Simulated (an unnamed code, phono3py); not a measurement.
## CdF2 (Fm-3m): solver, mesh and scattering choices in phono3py

Aim: with force constants in hand, see how mesh, solver, isotopes and boundaries change the conductivity of CdF2.

Measurements to reproduce:
- thermal conductivity 4.3 W/m/K near room temperature (given in “Predicting the lattice thermal conductivity of solids by solving the Boltzmann transport equation: AFLOW - AAPL an automated, accurate and efficient framework”, 2017, arXiv:1611.05481)

Main program and level: phono3py 4.10.0; DFT LDA, scalar-relativistic, plane waves, PAW; phono3py on the unnamed code's force constants.

## 1. The structure

Symmetry: Fm-3m, No. 225, cubic system. The conventional cell has a = 5.297 Å, b = 5.297 Å, c = 5.297 Å, α = 90.00°, β = 90.00°, γ = 90.00°. Cd has 8 F at 2.29 Å nearest. Nearest to F lie 4 Cd at 2.29 Å. Farther neighbours, and contacts between anions beyond the nearest, are not listed.

## 2. Relaxation-time solution

The base run: each mode relaxes on its own with natural isotopes, and rates are split into normal and umklapp parts.

Input file phono3py.yaml:

```yaml
phono3py:
  version: "4.10.0"
  frequency_unit_conversion_factor: 15.633302
  symmetry_tolerance: 1.00000e-05

physical_unit:
  atomic_mass: "AMU"
  length: "angstrom"

space_group:
  type: "Fm-3m"
  number: 225
  Hall_symbol: "-F 4 2 3"

primitive_matrix:
- [  1.000000000000000,  0.000000000000000,  0.000000000000000 ]
- [  0.000000000000000,  1.000000000000000,  0.000000000000000 ]
- [  0.000000000000000,  0.000000000000000,  1.000000000000000 ]

supercell_matrix:
- [   3,   0,   0 ]
- [   0,   3,   0 ]
- [   0,   0,   3 ]

# [primitive_cell block left out]
unit_cell:
  lattice:
  - [     0.000000000000000,     2.648717937700000,     2.648717937700000 ] # a
  - [     2.648717937700000,     0.000000000000000,     2.648717937700000 ] # b
  - [     2.648717937700000,     2.648717937700000,     0.000000000000000 ] # c
  points:
  - symbol: Cd # 1
    coordinates: [  0.000000000000000,  0.000000000000000,  0.000000000000000 ]
    mass: 112.414000
    reduced_to: 1
  - symbol: F # 2
    coordinates: [  0.250000000000000,  0.250000000000000,  0.250000000000000 ]
    mass: 18.998403
    reduced_to: 2
  - symbol: F # 3
    coordinates: [  0.750000000000000,  0.750000000000000,  0.750000000000000 ]
    mass: 18.998403
    reduced_to: 3

# [supercell block left out]
phonon_supercell_matrix:
- [   6,   0,   0 ]
- [   0,   6,   0 ]
- [   0,   0,   6 ]

# [phonon_primitive_cell block left out]
# [phonon_supercell block left out]
nac:
  born_effective_charge:
  - # 1 (Cd)
    - [  2.458694307874369,  0.000000000000000,  0.000000000000000 ]
    - [  0.000000000000000,  2.458694307874369,  0.000000000000000 ]
    - [  0.000000000000000,  0.000000000000000,  2.458694307874369 ]
  - # 2 (F)
    - [ -1.229347153937185,  0.000000000000000,  0.000000000000000 ]
    - [  0.000000000000000, -1.229347153937185,  0.000000000000000 ]
    - [  0.000000000000000,  0.000000000000000, -1.229347153937185 ]
  - # 3 (F)
    - [ -1.229347153937185,  0.000000000000000,  0.000000000000000 ]
    - [  0.000000000000000, -1.229347153937185,  0.000000000000000 ]
    - [  0.000000000000000,  0.000000000000000, -1.229347153937185 ]
  dielectric_constant:
    - [  2.931820119307208,  0.000000000000000,  0.000000000000000 ]
    - [  0.000000000000000,  2.931820119307208,  0.000000000000000 ]
    - [  0.000000000000000,  0.000000000000000,  2.931820119307208 ]
  unit_conversion_factor: 14.399645
```

On the command line:

```console
$ phono3py phono3py.yaml --mesh 21 21 21 --br --isotope --nu --ts 100 150 200 300 400 500 600 800
```

Log:

```text
Rust backend (phonors) using rayon (16 threads).
Running in phono3py.load mode.
Spglib version 2.8.0
----------------------------- General settings -----------------------------
Run mode: conductivity-RTA
HDF5 data compression filter: gzip
Crystal structure was read from "phono3py.yaml".
Supercell (dim): [3 3 3]
Phonon supercell (dim-fc2): [6 6 6]
Primitive matrix:
  [1. 0. 0.]
  [0. 1. 0.]
  [0. 0. 1.]
Spacegroup: Fm-3m (225)
Use -v option to watch primitive cell, unit cell, and supercell structures.
NAC parameters were read from "phono3py.yaml".
fc3 was read from "fc3.hdf5".
fc2 was read from "fc2.hdf5".
----------------------------- Force constants ------------------------------
Max drift of fc3: -0.00000000 (xxx) -0.00000000 (xxx) -0.00000000 (xxx)
Max drift of fc2: -0.00000000 (zz) -0.00000000 (zz)
--------------------------- Calculation settings ---------------------------
Non-analytical term correction (NAC): True
NAC unit conversion factor:  14.39964
BZ integration: Tetrahedron-method
Temperature:  100.0  150.0  200.0  300.0  400.0 ... 800.0
Cutoff frequency: 0.01
Mesh sampling: [ 21 21 21 ]
Generating grid system ... [ 21 21 21 ]
fc3-r2q-transformation over three atoms: True
--------------------------- Phonon calculations ----------------------------
Use NAC by Gonze et al. (no real space sum in current implementation)
  PRB 50, 13035(R) (1994), PRB 55, 10355 (1997)
  G-cutoff distance: 1.24, Number of G-points: 307, Lambda: 0.22
Running harmonic phonon calculations...
-------------------- Lattice thermal conductivity (RTA) --------------------
Running heat capacity calculations...
Running velocity calculations...
Running isotope scattering calculations with tetrahedron method...
======================= Grid point 0 (1/286) =======================
q-point: ( 0.00  0.00  0.00)
Boundary mean free path (millimeter): 1000.000
Mass variance parameters: 2.72e-04 0.00e+00 0.00e+00
Number of triplets: 286
Frequency     group velocity (x, y, z)     |gv|
  -0.000   (   0.000    0.000    0.000)    0.000
  -0.000   (   0.000    0.000    0.000)    0.000
  -0.000   (   0.000    0.000    0.000)    0.000
   7.103   (   0.000    0.000    0.000)    0.000
   7.103   (   0.000    0.000    0.000)    0.000
   7.103   (   0.000    0.000    0.000)    0.000
   9.555   (   0.000    0.000    0.000)    0.000
   9.555   (   0.000    0.000    0.000)    0.000
   9.555   (   0.000    0.000    0.000)    0.000
======================= Grid point 1 (2/286) =======================
q-point: ( 0.05  0.00  0.00)
Boundary mean free path (millimeter): 1000.000
Mass variance parameters: 2.72e-04 0.00e+00 0.00e+00
Number of triplets: 891
Frequency     group velocity (x, y, z)     |gv|
   0.412   ( -15.132   15.132   15.132)   26.210
   0.412   ( -15.132   15.132   15.132)   26.210
   0.760   ( -28.072   28.072   28.072)   48.623
   7.114   (  -0.819    0.819    0.819)    1.418
   7.114   (  -0.819    0.819    0.819)    1.418
   9.548   (   0.533   -0.533   -0.533)    0.924
   9.548   (   0.533   -0.533   -0.533)    0.924
[...]
[283 grid points left out]
======================= Grid point 2458 (286/286) =======================
q-point: ( 0.71  0.48  0.24)
Boundary mean free path (millimeter): 1000.000
Mass variance parameters: 2.72e-04 0.00e+00 0.00e+00
Number of triplets: 2431
Frequency     group velocity (x, y, z)     |gv|
[...]
4.124   (  -0.000    0.637   -4.321)    4.368
   4.195   (  -0.000    2.028   -5.608)    5.964
   4.662   (  -0.000   19.170   -4.747)   19.749
   4.840   (   0.000  -20.868   -1.577)   20.927
   8.560   (   0.000   47.448   -2.109)   47.494
   8.956   (  -0.000  -43.760    1.151)   43.775
  11.281   (  -0.000    0.960    2.707)    2.872
  12.113   (   0.000   -0.878    1.678)    1.894
=================== End of collection of collisions ===================
----------- Thermal conductivity (W/m-k) with tetrahedron method -----------
#  T(K)        xx         yy         zz         yz         xz         xy
  100.0      17.599     17.599     17.599     -0.000     -0.000      0.000
  150.0      10.455     10.455     10.455     -0.000     -0.000      0.000
  200.0       7.577      7.577      7.577     -0.000     -0.000      0.000
  300.0       4.954      4.954      4.954     -0.000     -0.000      0.000
  400.0       3.697      3.697      3.697     -0.000     -0.000      0.000
  500.0       2.952      2.952      2.952     -0.000     -0.000      0.000
  600.0       2.458      2.458      2.458     -0.000     -0.000      0.000
  800.0       1.842      1.842      1.842     -0.000     -0.000      0.000

Thermal conductivity related properties were written into
"kappa-m212121.hdf5".
Summary of calculation was written in "phono3py.yaml".
```

Run time: 2.6 min. Hardware: 16 threads of Arm Neoverse N1, shared host; peak memory 0.43 GiB; 38 min of CPU time.

Read from the output:

- κ at 300 K: 4.954 W/m/K
- κ xx, yy, zz at 300 K: 4.954, 4.954, 4.954 W/m/K
- normal share of three-phonon scattering at 300 K: 0.466

W/m/K. Kappa, by row:

```
T (K)     xx     yy     zz  yz  xz  xy
  100   17.6   17.6   17.6   0   0   0
  150  10.46  10.46  10.46   0   0   0
  200  7.577  7.577  7.577   0   0   0
  300  4.954  4.954  4.954   0   0   0
  400  3.697  3.697  3.697   0   0   0
  500  2.952  2.952  2.952   0   0   0
  600  2.458  2.458  2.458   0   0   0
  800  1.842  1.842  1.842   0   0   0
```

The lattice thermal conductivity, xx by temperature:

```csv
temperature (K),"lattice thermal conductivity, xx (W/m/K)"
100,17.6
150,10.5
200,7.58
300,4.95
400,3.70
500,2.95
600,2.46
800,1.84
```

Mean scattering rate at 300 K against frequency:

```csv
frequency (THz),normal (1/ps),umklapp (1/ps)
0.26,0.0261,0.00225
0.78,0.0671,0.0175
1.29,0.112,0.0482
1.81,0.179,0.112
2.33,0.223,0.195
2.84,0.251,0.324
3.36,0.344,0.451
3.88,0.687,0.98
4.39,0.81,1.05
4.91,0.855,1.1
5.43,0.865,1.21
5.94,1.35,1.66
6.46,1.65,1.75
6.98,1.7,1.66
7.49,1.76,1.75
8.01,1.76,2.06
8.53,1.67,1.93
9.05,1.57,1.88
9.56,1.69,1.78
10.08,1.72,2.19
10.60,1.49,2.51
11.11,1.74,2.9
11.63,3.04,2.5
12.15,1.97,2.97
```

The base value at 300 K is 4.95 W/(m K).

The lattice thermal conductivity, xx is 4.95 W/m/K at 300 K, going as T^-1.0 above 200 K.

## 3. Two programs, one set of constants

This step: DFT LDA, scalar-relativistic, plane waves, PAW (unnamed code).

The unnamed code's figure includes its coherence part. Comparison, by row:

```
T (K)  unnamed RTA (W/m/K)  phono3py RTA (W/m/K)  difference (%)
  100               17.95                  17.6           -1.95
  150                10.8                 10.46           -3.15
  200               7.951                 7.577            -4.7
  300               5.367                 4.954            -7.7
  400               4.131                 3.697          -10.51
  500               3.397                 2.952           -13.1
  600               2.909                 2.458           -15.5
  800               2.295                 1.842          -19.74
```

## 4. Without isotopes, third order supercell 3×3×3, supercell 6×6×6

Leaving out the isotope term shows how much the natural mass disorder scatters.

This step: DFT LDA, scalar-relativistic, plane waves, PAW; phono3py on the unnamed code's force constants (phono3py 4.10.0).

phono3py.yaml is that of step 2.

On the command line:

```console
$ phono3py phono3py.yaml --mesh 21 21 21 --br --ts 100 150 200 300 400 500 600 800
```

Log:

```text
[banner, memory and clock lines left out]
Rust backend (phonors) using rayon (16 threads).
Running in phono3py.load mode.
Spglib version 2.8.0
----------------------------- General settings -----------------------------
Run mode: conductivity-RTA
HDF5 data compression filter: gzip
Crystal structure was read from "phono3py.yaml".
Supercell (dim): [3 3 3]
Phonon supercell (dim-fc2): [6 6 6]
Primitive matrix:
  [1. 0. 0.]
  [0. 1. 0.]
  [0. 0. 1.]
Spacegroup: Fm-3m (225)
Use -v option to watch primitive cell, unit cell, and supercell structures.
NAC parameters were read from "phono3py.yaml".
fc3 was read from "fc3.hdf5".
fc2 was read from "fc2.hdf5".
----------------------------- Force constants ------------------------------
Max drift of fc3: -0.00000000 (xxx) -0.00000000 (xxx) -0.00000000 (xxx)
Max drift of fc2: -0.00000000 (zz) -0.00000000 (zz)
--------------------------- Calculation settings ---------------------------
Non-analytical term correction (NAC): True
NAC unit conversion factor:  14.39964
BZ integration: Tetrahedron-method
Temperature:  100.0  150.0  200.0  300.0  400.0 ... 800.0
Cutoff frequency: 0.01
Mesh sampling: [ 21 21 21 ]
Generating grid system ... [ 21 21 21 ]
fc3-r2q-transformation over three atoms: True
--------------------------- Phonon calculations ----------------------------
  PRB 50, 13035(R) (1994), PRB 55, 10355 (1997)
  G-cutoff distance: 1.24, Number of G-points: 307, Lambda: 0.22
Running harmonic phonon calculations...
-------------------- Lattice thermal conductivity (RTA) --------------------
Running heat capacity calculations...
Running velocity calculations...
======================= Grid point 0 (1/286) =======================
q-point: ( 0.00  0.00  0.00)
Boundary mean free path (millimeter): 1000.000
Number of triplets: 286
Frequency     group velocity (x, y, z)     |gv|
  -0.000   (   0.000    0.000    0.000)    0.000
  -0.000   (   0.000    0.000    0.000)    0.000
  -0.000   (   0.000    0.000    0.000)    0.000
   7.103   (   0.000    0.000    0.000)    0.000
   7.103   (   0.000    0.000    0.000)    0.000
   7.103   (   0.000    0.000    0.000)    0.000
   9.555   (   0.000    0.000    0.000)    0.000
   9.555   (   0.000    0.000    0.000)    0.000
   9.555   (   0.000    0.000    0.000)    0.000
======================= Grid point 1 (2/286) =======================
q-point: ( 0.05  0.00  0.00)
Boundary mean free path (millimeter): 1000.000
Number of triplets: 891
Frequency     group velocity (x, y, z)     |gv|
   0.412   ( -15.132   15.132   15.132)   26.210
   0.412   ( -15.132   15.132   15.132)   26.210
   0.760   ( -28.072   28.072   28.072)   48.623
   7.114   (  -0.819    0.819    0.819)    1.418
   7.114   (  -0.819    0.819    0.819)    1.418
   9.548   (   0.533   -0.533   -0.533)    0.924
   9.548   (   0.533   -0.533   -0.533)    0.924
[...]
[283 grid points left out]
======================= Grid point 2458 (286/286) =======================
q-point: ( 0.71  0.48  0.24)
Boundary mean free path (millimeter): 1000.000
Number of triplets: 2431
Frequency     group velocity (x, y, z)     |gv|
[...]
4.124   (  -0.000    0.637   -4.321)    4.368
   4.195   (  -0.000    2.028   -5.608)    5.964
   4.662   (  -0.000   19.170   -4.747)   19.749
   4.840   (   0.000  -20.868   -1.577)   20.927
   8.560   (   0.000   47.448   -2.109)   47.494
   8.956   (  -0.000  -43.760    1.151)   43.775
  11.281   (  -0.000    0.960    2.707)    2.872
  12.113   (   0.000   -0.878    1.678)    1.894
=================== End of collection of collisions ===================
----------- Thermal conductivity (W/m-k) with tetrahedron method -----------
#  T(K)        xx         yy         zz         yz         xz         xy
  100.0      18.093     18.093     18.093     -0.000     -0.000      0.000
  150.0      10.594     10.594     10.594     -0.000     -0.000      0.000
  200.0       7.641      7.641      7.641     -0.000     -0.000      0.000
  300.0       4.979      4.979      4.979     -0.000     -0.000      0.000
  400.0       3.710      3.710      3.710     -0.000     -0.000      0.000
  500.0       2.960      2.960      2.960     -0.000     -0.000      0.000
  600.0       2.463      2.463      2.463     -0.000     -0.000      0.000
  800.0       1.845      1.845      1.845     -0.000     -0.000      0.000

Thermal conductivity related properties were written into
"kappa-m212121.hdf5".
Summary of calculation was written in "phono3py.yaml".
```

The job ended after 2.5 min (16 threads; peak memory 0.43 GiB).

Numbers from this step:

```yaml
kappa_at_300_k: 4.979 W/m/K
kappa_xx_yy_zz_at_300_k: 4.979, 4.979, 4.979 W/m/K
```

W/m/K. Kappa, by row:

```
T (K)     xx     yy     zz  yz  xz  xy
  100  18.09  18.09  18.09   0   0   0
  150  10.59  10.59  10.59   0   0   0
  200  7.641  7.641  7.641   0   0   0
  300  4.979  4.979  4.979   0   0   0
  400   3.71   3.71   3.71   0   0   0
  500   2.96   2.96   2.96   0   0   0
  600  2.463  2.463  2.463   0   0   0
  800  1.845  1.845  1.845   0   0   0
```

κ at 300 K goes from 4.95 in the base run to 4.98 W/(m K).

## 5. Another q-mesh, third order supercell 3×3×3, supercell 6×6×6

Only the q-mesh of the transport sums changes.

phono3py.yaml is that of step 4.

On the command line:

```console
$ phono3py phono3py.yaml --mesh 5 5 5 --br --isotope --ts 100 300 600
```

Log:

```text
[banner, memory and clock lines left out]
Rust backend (phonors) using rayon (16 threads).
Running in phono3py.load mode.
Spglib version 2.8.0
----------------------------- General settings -----------------------------
Run mode: conductivity-RTA
HDF5 data compression filter: gzip
Crystal structure was read from "phono3py.yaml".
Supercell (dim): [3 3 3]
Phonon supercell (dim-fc2): [6 6 6]
Primitive matrix:
  [1. 0. 0.]
  [0. 1. 0.]
  [0. 0. 1.]
Spacegroup: Fm-3m (225)
Use -v option to watch primitive cell, unit cell, and supercell structures.
NAC parameters were read from "phono3py.yaml".
fc3 was read from "fc3.hdf5".
fc2 was read from "fc2.hdf5".
----------------------------- Force constants ------------------------------
Max drift of fc3: -0.00000000 (xxx) -0.00000000 (xxx) -0.00000000 (xxx)
Max drift of fc2: -0.00000000 (zz) -0.00000000 (zz)
--------------------------- Calculation settings ---------------------------
Non-analytical term correction (NAC): True
NAC unit conversion factor:  14.39964
BZ integration: Tetrahedron-method
Temperature:  100.0  300.0  600.0
Cutoff frequency: 0.01
Mesh sampling: [ 5 5 5 ]
Generating grid system ... [ 5 5 5 ]
fc3-r2q-transformation over three atoms: True
--------------------------- Phonon calculations ----------------------------
  PRB 50, 13035(R) (1994), PRB 55, 10355 (1997)
  G-cutoff distance: 1.24, Number of G-points: 307, Lambda: 0.22
Running harmonic phonon calculations...
-------------------- Lattice thermal conductivity (RTA) --------------------
Running heat capacity calculations...
Running velocity calculations...
Running isotope scattering calculations with tetrahedron method...
======================= Grid point 0 (1/10) =======================
q-point: ( 0.00  0.00  0.00)
Boundary mean free path (millimeter): 1000.000
Mass variance parameters: 2.72e-04 0.00e+00 0.00e+00
Number of triplets: 10
Frequency     group velocity (x, y, z)     |gv|
  -0.000   (   0.000    0.000    0.000)    0.000
  -0.000   (   0.000    0.000    0.000)    0.000
  -0.000   (   0.000    0.000    0.000)    0.000
   7.103   (   0.000    0.000    0.000)    0.000
   7.103   (   0.000    0.000    0.000)    0.000
   7.103   (   0.000    0.000    0.000)    0.000
   9.555   (   0.000    0.000    0.000)    0.000
   9.555   (   0.000    0.000    0.000)    0.000
   9.555   (   0.000    0.000    0.000)    0.000
======================= Grid point 1 (2/10) =======================
q-point: ( 0.20  0.00  0.00)
Boundary mean free path (millimeter): 1000.000
Mass variance parameters: 2.72e-04 0.00e+00 0.00e+00
Number of triplets: 19
Frequency     group velocity (x, y, z)     |gv|
   1.603   ( -11.857   11.857   11.857)   20.536
   1.603   ( -11.857   11.857   11.857)   20.536
   3.070   ( -24.733   24.733   24.733)   42.839
   7.335   (  -4.138    4.138    4.138)    7.167
   7.335   (  -4.138    4.138    4.138)    7.167
   9.411   (   2.597   -2.597   -2.597)    4.497
   9.411   (   2.597   -2.597   -2.597)    4.497
[...]
[7 grid points left out]
======================= Grid point 40 (10/10) =======================
q-point: ( 0.60  0.40  0.20)
Boundary mean free path (millimeter): 1000.000
Mass variance parameters: 2.72e-04 0.00e+00 0.00e+00
Number of triplets: 39
Frequency     group velocity (x, y, z)     |gv|
[...]
3.730   (  -0.000   13.094   16.092)   20.746
   4.851   (  -0.000    0.491  -18.739)   18.745
   5.026   (  -0.000    7.427  -42.574)   43.217
   5.131   (   0.000  -14.164    1.315)   14.225
   8.018   (   0.000   50.635   -9.783)   51.571
   9.448   (  -0.000  -36.811    4.963)   37.144
  11.076   (  -0.000    1.535    9.614)    9.736
  12.022   (   0.000   -3.137    6.273)    7.014
=================== End of collection of collisions ===================
----------- Thermal conductivity (W/m-k) with tetrahedron method -----------
#  T(K)        xx         yy         zz         yz         xz         xy
  100.0      12.171     12.171     12.171     -0.000     -0.000      0.000
  300.0       3.659      3.659      3.659     -0.000     -0.000      0.000
  600.0       1.822      1.822      1.822     -0.000     -0.000      0.000

Thermal conductivity related properties were written into
"kappa-m555.hdf5".
Summary of calculation was written in "phono3py.yaml".
```

Run time: 7.3 s. Hardware: 16 threads; peak memory 0.43 GiB.

Read from the output:

| Item | Value |
| --- | --- |
| κ at 300 K | 3.659 W/m/K |
| κ xx, yy, zz at 300 K | 3.659, 3.659, 3.659 W/m/K |

W/m/K. Kappa, by row:

| T (K) | xx | yy | zz | yz | xz | xy |
| --- | --- | --- | --- | --- | --- | --- |
| 100 | 12.17 | 12.17 | 12.17 | 0 | 0 | 0 |
| 300 | 3.659 | 3.659 | 3.659 | 0 | 0 | 0 |
| 600 | 1.822 | 1.822 | 1.822 | 0 | 0 | 0 |

This mesh is far too coarse for the transport sums: κ at 300 K comes out at 3.66 against 4.95 W/(m K) in the base run.

(Continued in part 2 of 5.)

[Long decimals in the printed logs are rounded to 6 places.]

[Logs are printed without paths, hosts, clocks, repeated set-up lines and the standing remarks that a program may print on its own settings, such as how far it seeks lower states.]

[Hosts, paths, dates, database ids (printed as entryN), source tags and the programs' standing remarks are cut or masked in the printed files.]

[Where the starting crystal was built by hand or by swapping elements, it need not be the compound's stable phase.]

[A step with changed settings may run another functional than the one named; its input shows which.]

[Pressures of single members of a volume series are the stress at the run's cutoff; with an incomplete basis they can lie off −dE/dV of the same runs, and they are not shown converged.]
